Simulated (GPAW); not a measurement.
# Mo on a W site in NaWO3: the Mo L₃ absorption edge, part 2 of 3

What would an atomic-resolution core-loss or X-ray measurement see at and around this defect? System: Mo on a W site in NaWO3.

GPAW 26.7.0; X-ray absorption from dipole matrix elements to empty bands, plane-wave PAW PBE.

So far. Step 3 (The field without a hole): The mesh shows no gap, so the system is treated as a metal and the core electron is put at the Fermi level (neutral cell).

The database entry behind the starting cell is an old determination (1949), so it need not match the best structure at ambient conditions.

## Step 5: Spectrum with XCH, Mo atom 1

The holes are 6.7 Å apart. In GPAW the data set carries the hole's charge, so charge=0 means a charged cell and charge=-1 a neutral one. The excited electron is kept in the cell, where it fills the lowest empty states and screens the hole. After the field has converged, empty bands are computed with the density fixed and the dipole matrix elements are summed.

The absorber has 6 O at 1.94 Å (octahedral; the defect atom itself).

xas.py

```python
import numpy as np
from ase import Atoms
from ase.parallel import parprint, paropen
from gpaw import GPAW, PW, FermiDirac, Mixer, MixerDif, setup_paths
from gpaw.test import gen
setup_paths.insert(0, '.')
gen('Mo', name='fch2p', xcname='PBE', corehole=(2, 1, 1), write_xml=True)
from gpaw.mpi import world
world.barrier()

atoms = Atoms('MoW3Na4O12',
    cell=[[3.86, 3.86, 3.86],
     [-3.86, 3.86, -3.86],
     [-3.86, -3.86, 3.86]],
    scaled_positions=[[0.4993671, 0.0003904, 0.0005692],
     [0.4993223, 0.5002997, 0.5005266],
     [0.9992551, 0.0000497, 0.5002236],
     [0.9993181, 0.5000491, 0.0002736],
     [0.9999234, 0.0000371, 0.0000601],
     [0.0001416, 0.5003444, 0.5003345],
     [0.4998259, 0.0000075, 0.5001324],
     [0.4998827, 0.5001611, 0.0000967],
     [0.2473346, 0.7482451, 0.0000521],
     [0.249563, 0.2508437, 0.5014297],
     [0.7490649, 0.7494835, 0.4995104],
     [0.7513438, 0.252757, 0.0015375],
     [0.4987117, 0.251645, 0.2523872],
     [0.4997485, 0.7491142, 0.7484507],
     [0.9993596, 0.250003, 0.7504841],
     [0.9996108, 0.7505058, 0.2502323],
     [0.2473698, 0.0000963, 0.7486124],
     [0.2499105, 0.5005908, 0.2501288],
     [0.7507988, 0.9999591, 0.2521288],
     [0.7489067, 0.4999654, 0.7505707]],
    pbc=True)
atoms.calc = calc = GPAW(legacy_gpaw=True, mode=PW(450, force_complex_dtype=True), xc='PBE', setups={0: 'fch2p'},
    kpts={'size': (3, 3, 3), 'gamma': True}, occupations=FermiDirac(0.1),
    charge=-1, mixer=Mixer(0.1, 5, 50), maxiter=150,
    convergence={'density': 0.0001, 'eigenstates': 1e-6}, txt='scf.txt')
energy = atoms.get_potential_energy() + calc.get_reference_energy()
ef = calc.get_fermi_level()
out = dict(energy=energy, fermi=ef, forces=atoms.get_forces().tolist())
parprint(f'all-electron energy {energy:.4f} eV, Fermi level {ef:.4f} eV')
ev = np.array([[calc.get_eigenvalues(k, s) for k in range(len(calc.get_ibz_k_points()))] for s in range(calc.get_number_of_spins())])
out['homo'], out['lumo'], out['counts'] = ev[ev < ef].max(), ev[ev > ef].min(), sorted(set((ev < ef).sum((0, 2)).tolist()))
out['filled'] = (ev[:, 0] < ef).sum(1).tolist()

from ase.units import Ha
from gpaw.xas import dipole_matrix_elements
nb = int(calc.get_number_of_electrons() / 2) + 129
top, nb = nb, nb + 8 + nb // 12
nscf = calc.fixed_density(kpts={'size': (4, 4, 4), 'gamma': True}, nbands=nb,
    convergence={'bands': top, 'eigenstates': 5e-3}, maxiter=60, txt='nscf.txt')
cell = atoms.cell.array
ops = [cell.T @ U.T @ np.linalg.inv(cell.T) for U in nscf.wfs.kd.symmetry.op_scc]
E = np.arange(-6, 28, 0.1)
fwhm = np.interp(E, [4, 25], [1.78, 3.5])
Y, X, zero, highest = 0, 0, 1e9, 1e9
for spin in range(nscf.get_number_of_spins()):
    wfs = nscf.wfs
    mine = wfs.bd.get_slice()  # this rank's bands
    A = dipole_matrix_elements(wfs.setups[0])
    eps = np.zeros((wfs.kd.nibzkpts, nb))
    d = np.zeros((3, A.shape[1], wfs.kd.nibzkpts, nb), complex)
    for kpt in wfs.kpt_u:
        if kpt.s == spin and 0 in kpt.P_ani:
            eps[kpt.k, mine] = kpt.eps_n * Ha
            d[:, :, kpt.k, mine] = (kpt.weight * wfs.nspins / 2) ** 0.5 * np.inner(A, kpt.P_ani[0])
    world.sum(eps)
    world.sum(d)
    T = np.einsum('amkn,bmkn->abkn', d, d.conj()).real
    T = sum(np.einsum('ai,ijkn,bj->abkn', R, T, R) for R in ops) / len(ops)
    empty = eps > ef
    zero, highest = min(zero, eps[empty].min()), min(highest, eps[:, top - 1].min())
    lines = [(eps, T, empty)] if spin == 0 else lines + [(eps, T, empty)]
for eps, T, empty in lines:
    f = np.einsum('aakn->akn', T).reshape(3, -1)
    x = eps.ravel() - zero
    w = np.interp(x, E, fwhm) / 2.35482
    g = np.exp(-0.5 * ((E[:, None] - x) / w) ** 2) / (w * (2 * np.pi) ** 0.5)
    Y = Y + (f * empty.ravel()) @ g.T
    X = X + (f * ~empty.ravel()) @ g.T
out.update(E=E.round(2).tolist(), xas=Y.tolist(), xes=X.tolist(), zero=zero, valid=highest - zero, nk=len(eps), nb=nb)
for i in range(0, len(E), 10):
    parprint(f'{E[i]:7.2f}', *(f'{v:10.3e}' for v in Y[:, i]))
import json
with paropen('out.json', 'w') as f:
    json.dump(out, f)
```

Command:

```
$ OMP_NUM_THREADS=1 mpirun -n 4 gpaw python xas.py
```

Numbers of over 12 decimals in the logs are rounded to 6 here.

The log of the run:

```text
Input parameters:
  charge: -1
  convergence: {density: 0.0001,
                eigenstates: 1e-06}
  kpts: {gamma: True,
         size: (3, 3, 3)}
  maxiter: 150
  mixer: {backend: pulay,
          beta: 0.1,
          method: separate,
          nmaxold: 5,
          weight: 50}
  mode: {ecut: 450.000000,
         force_complex_dtype: True,
         name: pw}
  occupations: {fixmagmom: False,
                name: fermi-dirac,
                width: 0.1}
  setups: {0: fch2p}
  xc: PBE

Initialize ...

[... PAW data sets ...]

Reference energy: -1466059.050810  # eV

Spin-paired calculation

[... convergence settings ...]
Symmetries present (total): 1
  [... symmetry matrices ...]

27 k-points: 3 x 3 x 3 Monkhorst-Pack grid
14 k-points in the irreducible part of the Brillouin zone
       k-points in crystal coordinates                weights
   0:     0.00000000    0.00000000    0.00000000          1/27
   1:     0.00000000    0.00000000    0.33333333          2/27
   2:     0.00000000    0.33333333   -0.33333333          2/27
   3:     0.00000000    0.33333333    0.00000000          2/27
   4:     0.00000000    0.33333333    0.33333333          2/27
   5:     0.33333333   -0.33333333   -0.33333333          2/27
   6:     0.33333333   -0.33333333    0.00000000          2/27
   7:     0.33333333   -0.33333333    0.33333333          2/27
   8:     0.33333333    0.00000000   -0.33333333          2/27
   9:     0.33333333    0.00000000    0.00000000          2/27
          ...
  13:     0.33333333    0.33333333    0.33333333          2/27

Wave functions: Plane wave expansion
  Cutoff energy: 450.000 eV
  Number of coefficients (min, max): 4962, 5017
  Pulay-stress correction: 0.000000 eV/Ang^3 (de/decut=0.000000)
  Using FFTW library
  Wavefunction extrapolation:
    Improved wavefunction reuse through dual PAW basis

Occupation numbers: Fermi-Dirac:
  width: 0.1000  # eV

Eigensolver
   Davidson(niter=2)

Densities:
  Coarse grid: 35*35*35 grid
  Fine grid: 70*70*70 grid
  Total Charge: 0.000000

Density mixing:
  Method: separate
  Backend: pulay
  Linear mixing parameter: 0.1
  old densities: 5
  Width of damping distribution: 1.1
  Damping of long wavelength oscillations: 50

[... Hamiltonian set-up ...]
Number of atoms: 20
Number of atomic orbitals: 128
Number of bands in calculation: 99
Number of valence electrons: 157
Bands to converge: occupied

... initialized

Initializing position-dependent things.

Density initialized from atomic densities
Creating initial wave functions:
  99 bands from LCAO basis set

                   O    W
                              Na
              O      O    W
               O  Na     O
         O       O
            O W    O    Mo
             O      Na
              O
        Na     O

Atomic positions and initial magnetic moments

Positions:
   0 Mo     1.923853    1.926867    1.928247    ( 0.0000,  0.0000,  0.0000)
   1 W     -1.935805    1.926508    1.928260    ( 0.0000,  0.0000,  0.0000)
   2 W      1.926070    1.926453    5.787796    ( 0.0000,  0.0000,  0.0000)
   3 W      1.926122    5.786501    1.928234    ( 0.0000,  0.0000,  0.0000)
   4 Na     3.859329    3.859616    3.859793    ( 0.0000,  0.0000,  0.0000)
   5 Na    -3.862074    0.000585    0.000508    ( 0.0000,  0.0000,  0.0000)
   6 Na    -0.001212   -0.001154    3.859810    ( 0.0000,  0.0000,  0.0000)
[...]
17 O     -1.933123    1.931438   -0.002129    ( 0.0000,  0.0000,  0.0000)
  18 O     -1.934976    5.784708    0.011458    ( 0.0000,  0.0000,  0.0000)
  19 O     -1.936289    1.923443    3.858116    ( 0.0000,  0.0000,  0.0000)

Unit cell:
           periodic     x           y           z      points  spacing
  1. axis:    yes    3.860000    3.860000    3.860000    35     0.1560
  2. axis:    yes   -3.860000    3.860000   -3.860000    35     0.1560
  3. axis:    yes   -3.860000   -3.860000    3.860000    35     0.1560

  Lengths:   6.685716   6.685716   6.685716
  Angles:  109.471221 109.471221 109.471221

Effective grid spacing dv^(1/3) = 0.1751

iter:   1  -173.876075
iter:   2  -159.417455   -0.80  -0.97
iter:   3  -153.840428   -0.51  -1.12
iter:   4  -155.469744   -1.23  -1.42
iter:   5  -153.538345   -1.90  -1.35
iter:   6  -153.874932   -1.50  -1.46
iter:   7  -152.362697   -2.41  -1.66
iter:   8  -151.908693   -2.26  -2.05
iter:   9  -151.875243   -3.72  -2.47
iter:  10  -151.874858c  -4.51  -2.75
iter:  11  -151.867351c  -4.35  -2.84
iter:  12  -151.867447c  -5.04  -3.06
iter:  13  -151.867305c  -5.81  -3.45
iter:  14  -151.867288c  -5.84  -3.52
iter:  15  -151.867282c  -6.98c -4.00c

Converged after 15 iterations.

Dipole moment: (0.922153, 0.767441, 0.043256) |e|*Ang

Energy contributions relative to reference atoms: (reference = -1466059.050810)

Kinetic:        +86.128623
Potential:      -95.680696
External:        +0.000000
XC:            -141.003176
Entropy (-ST):   -0.185483
Local:           -1.219291
SIC:             +0.000000
--------------------------
Free energy:   -151.960023
Extrapolated:  -151.867282

Showing only first 2 kpts
 Kpt  Band  Eigenvalues  Occupancy
  0    76      5.49513    2.00000
  0    77      5.49520    2.00000
  0    78      5.49530    2.00000
  0    79      8.29946    0.00000

  1    76      6.37034    1.99213
  1    77      6.49854    1.97191
  1    78      6.85580    1.32688
[...]
Fermi level: 6.92366

No gap
No difference between direct/indirect transitions

Forces in eV/Ang:
  0 Mo   -0.00882   -0.01879   -0.01258
  1 W     0.01206    0.00713   -0.00817
  2 W     0.00696   -0.00569    0.01110
  3 W    -0.01734    0.01671    0.00627
  4 Na   -0.00199   -0.00148    0.00119
  5 Na   -0.00539   -0.00389   -0.00325
  6 Na   -0.00263   -0.00322   -0.00491
[...]
17 O    -0.01299   -0.03360    0.00858
 18 O    -0.00182    0.01322    0.71915
 19 O     0.00741    0.01263    0.00288
Scalar-relativistic atomic PBE calculation for Mo (Molybdenum, Z=42)
Core hole in 2p state (2p occupation: 5.0)
750 radial gridpoints.
|------------------------------------------------|
|------------------------------------------------|
[... the atom generator's iteration count ...]

Energy contributions:
-------------------------
Kinetic:    +4075.438731
XC:          -119.209936
Potential:  -7909.697617
-------------------------
Total:      -3953.468822

state      eigenvalue         ekin         rmax
-----------------------------------------------
1s^2.0 :  -733.906869   924.517908        0.023
2s^2.0 :  -106.400865   190.089731        0.129
2p^5.0 :   -95.964611   182.967324        0.103
3s^2.0 :   -18.866155    51.329851        0.378
3p^6.0 :   -15.332986    47.793629        0.370
3d^10.0:    -9.551490    43.130521        0.312
4s^2.0 :    -2.900268    11.909939        0.962
4p^6.0 :    -1.916661     9.786804        1.032
4d^5.0 :    -0.527519     5.302466        1.260
5s^1.0 :    -0.410285     1.607119        2.657
5p^0.0 :    -0.250231     0.991283        3.289
-----------------------------------------------
(units: Bohr and Hartree)

Generating PAW setup
Kinetic energy of the core from tauc = 4043.606873047512
Cutoffs:
rc(s)=2.340
rc(p)=2.450
rc(d)=2.450
rc(vbar)=2.340
rc(comp)=2.270
rc(nct)=2.450

Kinetic energy of the core states: 3964.778581
Charge: 1.0
Core electrons: 27.0
Valence electrons: 14.0
Pseudo-core charge: 0.000160
Shape function alpha=1.941
Pseudo-electron charge 6.114097
state    eigenvalue         norm
--------------------------------
4s(2) :    -2.900268     0.422828
5s(1) :    -0.410285     0.981063
4p(6) :    -1.916661     0.274419
5p(0) :    -0.250231     0.975993
4d(5) :    -0.527519     0.528141
*d    :     0.472481
--------------------------------

Diagonalizing with gridspacing h=0.050

state   all-electron     PAW
-------------------------------
4s:      -2.900268    -2.900927
4p:      -1.916661    -1.917897
4d:      -0.527519    -0.529399
*f:                   -0.027809
-------------------------------
all-electron energy -1466210.9181 eV, Fermi level 6.9237 eV
[...]
25.00  5.362e-06  5.362e-06  5.362e-06
  26.00  4.500e-06  4.499e-06  4.499e-06
  27.00  3.988e-06  3.987e-06  3.987e-06
```

It took 6.2 min on 4 MPI ranks of Arm Neoverse V1, shared host; peak memory 0.71 GiB.

The Mo L₃ spectrum, Mo atom 1, excited-electron core hole (neutral cell) (energy from the lowest empty level; intensity scaled to a mean of 1 over the first 20 eV):

```
E (eV)  intensity
  -2.0       0.04
  -1.4       0.29
  -0.8       1.03
  -0.2       2.14
   0.4       2.86
   1.0       2.91
   1.6       2.69
   2.2       2.79
   2.8       3.36
   3.4       3.72
   4.0       3.24
   4.6       2.15
   5.2       1.13
   5.8       0.55
   6.4       0.37
   7.0       0.39
   7.6       0.47
   8.2       0.52
   8.8       0.50
   9.4       0.41
  10.0       0.28
  10.6       0.19
  11.2       0.15
  11.8       0.17
  12.4       0.21
  13.0       0.25
  13.6       0.30
  14.2       0.33
  14.8       0.35
  15.4       0.37
  16.0       0.38
  16.6       0.37
  17.2       0.36
  17.8       0.34
  18.4       0.32
  19.0       0.30
  19.6       0.30
  20.2       0.30
  20.8       0.31
  21.4       0.32
  22.0       0.34
  22.6       0.36
  23.2       0.38
  23.8       0.38
  24.4       0.37
  25.0       0.34
  25.6       0.31
  26.2       0.28
  26.8       0.26
  27.4       0.26
```

Main maxima below 27 eV (height): 0.8 eV (2.95), 3.4 eV (3.72), 8.4 eV (0.53), 16.0 eV (0.38) and 23.6 eV (0.38). At an L edge the dipole rule selects empty d (and weakly s) states on the absorber, and the strong line at the onset measures the empty part of its d band.

The energy difference (zero at 2548 eV) isn't read as a photon energy: for so heavy an absorber the terms left out (core spin–orbit splitting, the hole's spin, the functional's error) amount to tens of eV or more.

## Step 6: Reference energy of the cell

The absorbing element, whose data set is made anew, changes for the next run, so it gets a reference energy of its own.

scf.py

```python
import numpy as np
from ase import Atoms
from ase.parallel import parprint, paropen
from gpaw import GPAW, PW, FermiDirac, Mixer, MixerDif, setup_paths
from gpaw.test import gen
setup_paths.insert(0, '.')
gen('O', name='nch1s', xcname='PBE', corehole=(1, 0, 0), write_xml=True)
from gpaw.mpi import world
world.barrier()

atoms = Atoms('MoW3Na4O12',
    cell=[[3.86, 3.86, 3.86],
     [-3.86, 3.86, -3.86],
     [-3.86, -3.86, 3.86]],
    scaled_positions=[[0.4993671, 0.0003904, 0.0005692],
     [0.4993223, 0.5002997, 0.5005266],
     [0.9992551, 0.0000497, 0.5002236],
     [0.9993181, 0.5000491, 0.0002736],
     [0.9999234, 0.0000371, 0.0000601],
     [0.0001416, 0.5003444, 0.5003345],
     [0.4998259, 0.0000075, 0.5001324],
     [0.4998827, 0.5001611, 0.0000967],
     [0.2473346, 0.7482451, 0.0000521],
     [0.249563, 0.2508437, 0.5014297],
     [0.7490649, 0.7494835, 0.4995104],
     [0.7513438, 0.252757, 0.0015375],
     [0.4987117, 0.251645, 0.2523872],
     [0.4997485, 0.7491142, 0.7484507],
     [0.9993596, 0.250003, 0.7504841],
     [0.9996108, 0.7505058, 0.2502323],
     [0.2473698, 0.0000963, 0.7486124],
     [0.2499105, 0.5005908, 0.2501288],
     [0.7507988, 0.9999591, 0.2521288],
     [0.7489067, 0.4999654, 0.7505707]],
    pbc=True)
atoms.calc = calc = GPAW(legacy_gpaw=True, mode=PW(450, force_complex_dtype=True), xc='PBE', setups={13: 'nch1s'},
    kpts={'size': (3, 3, 3), 'gamma': True}, occupations=FermiDirac(0.1),
    charge=0, mixer=Mixer(0.1, 5, 50), maxiter=150,
    convergence={'density': 0.0001, 'eigenstates': 1e-6}, txt='scf.txt')
energy = atoms.get_potential_energy() + calc.get_reference_energy()
ef = calc.get_fermi_level()
out = dict(energy=energy, fermi=ef, forces=atoms.get_forces().tolist())
parprint(f'all-electron energy {energy:.4f} eV, Fermi level {ef:.4f} eV')
ev = np.array([[calc.get_eigenvalues(k, s) for k in range(len(calc.get_ibz_k_points()))] for s in range(calc.get_number_of_spins())])
out['homo'], out['lumo'], out['counts'] = ev[ev < ef].max(), ev[ev > ef].min(), sorted(set((ev < ef).sum((0, 2)).tolist()))
out['filled'] = (ev[:, 0] < ef).sum(1).tolist()
import json
with paropen('out.json', 'w') as f:
    json.dump(out, f)
```

Command:

```
$ OMP_NUM_THREADS=1 mpirun -n 4 gpaw python scf.py
```

The log of the run:

```text
Input parameters:
  convergence: {density: 0.0001,
                eigenstates: 1e-06}
  kpts: {gamma: True,
         size: (3, 3, 3)}
  maxiter: 150
  mixer: {backend: pulay,
          beta: 0.1,
          method: separate,
          nmaxold: 5,
          weight: 50}
  mode: {ecut: 450.000000,
         force_complex_dtype: True,
         name: pw}
  occupations: {fixmagmom: False,
                name: fermi-dirac,
[...]
2s(2) :    -0.880545     1.081993
*s    :     0.119455
2p(4) :    -0.331818     0.878848
*p    :     0.668182
*d    :     0.000000
--------------------------------

Diagonalizing with gridspacing h=0.050

state   all-electron     PAW
-------------------------------
2s:      -0.880545    -0.881653
2p:      -0.331818    -0.335594
*d:                    0.049820
*f:                    0.077145
-------------------------------
all-electron energy -1468758.6637 eV, Fermi level 7.2991 eV
[key lines of the parts left out:]
Converged after 15 iterations.
Dipole moment: (0.926558, 0.767080, 0.042456) |e|*Ang
Free energy:   -144.996100
Fermi level: 7.29914
```

Elapsed: 89 s, on 4 MPI ranks; peak memory 0.38 GiB.

Reference energy: -1468758.664 eV with the cores included.

[end of part 2 of 3]

[Banner, clock and machine lines of the logs are left out without a mark of their own.]

[Logs are printed without paths, hosts, clocks, repeated set-up lines and the standing remarks that a program may print on its own settings, such as how far it seeks lower states.]

[Hosts, paths, dates, database ids (printed as entryN), source tags and the programs' standing remarks are cut or masked in the printed files.]

[Lists of maxima count a maximum above −3 eV only where it reaches 4 % of the highest in the window and stands out from its surroundings by 2 % of it (1.5 % where it reaches 55 %); shoulders and weaker maxima are passed over, and of the rest the first, up to two pre-edge ones and the few strongest are named.]
